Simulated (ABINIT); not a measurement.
Planning a run of ABINIT 10.8.3 on Cs2Se (R-3m). The input:

```
acell 3*1.0 Angstrom
rprim 
  2.988946389123 1.725669002376 4.871401696692
  -2.988946389123 1.725669002376 4.871401696692
  -0.000000000000 -3.451338004685 4.871401696716
ntypat 2
znucl 55 34
natom 3
typat 1 1 2
xred 
  0.749449880000 0.749449880000 0.749449880000
  0.250550120000 0.250550120000 0.250550120000
  0.000000000000 0.000000000000 0.000000000000
pp_dirpath "pseudos"
pseudos "Cs.upf, Se.upf"
ecut 48
ngkpt 2 2 2
nshiftk 1
shiftk 0 0 0
kptopt 1
chksymbreak 0
istwfk *1
occopt 1
irdwfk 1
optdriver 4
nband 120
gwcalctyp 10
ecutsigx 48
symsigma 1
nkptgw 4
kptgw 
  0.0000000000 0.0000000000 0.0000000000
  0.5000000000 0.0000000000 0.0000000000
  0.5000000000 0.5000000000 0.0000000000
  0.5000000000 0.5000000000 0.5000000000
bdgw 
  12 27
  12 27
  12 27
  12 27
ecuteps 3.9
irdscr 1
ppmodel 1
irdqps 1
indata_prefix "in"
outdata_prefix "out"
tmpdata_prefix "tmp"
```

```sh
OMP_NUM_THREADS=1 mpirun -n 4 abinit run.abi > log
```

**Question.** How long will it take on 4 MPI ranks of Arm Neoverse V1, shared host, and how much memory?

It took 74 s; on shared hardware allow 37 s to 2.5 min. Peak host memory was 3.0 GiB.

[Paths, hosts, dates, memory and timing lines, banners, echoed tables and standing remarks are left out of the program output.]

[Logs are printed without paths, hosts, clocks, repeated set-up lines and the standing remarks that a program may print on its own settings, such as how far it seeks lower states.]

[Runs of the session that timed out or met a known fault of the program may be left out.]

[Hosts, paths, dates, database ids (printed as entryN), source tags and the programs' standing remarks are cut or masked in the printed files.]

[G0W0 gaps are taken among the corrected bands and points alone; a level outside them can change the order at an edge.]

[Where the unnamed code stands beside ABINIT at settings called matched, ABINIT's density can come from a denser mesh and the files from another edition; pairs whose starting gaps differed by over 0.03 eV were left out, so agreement reads better than it is.]
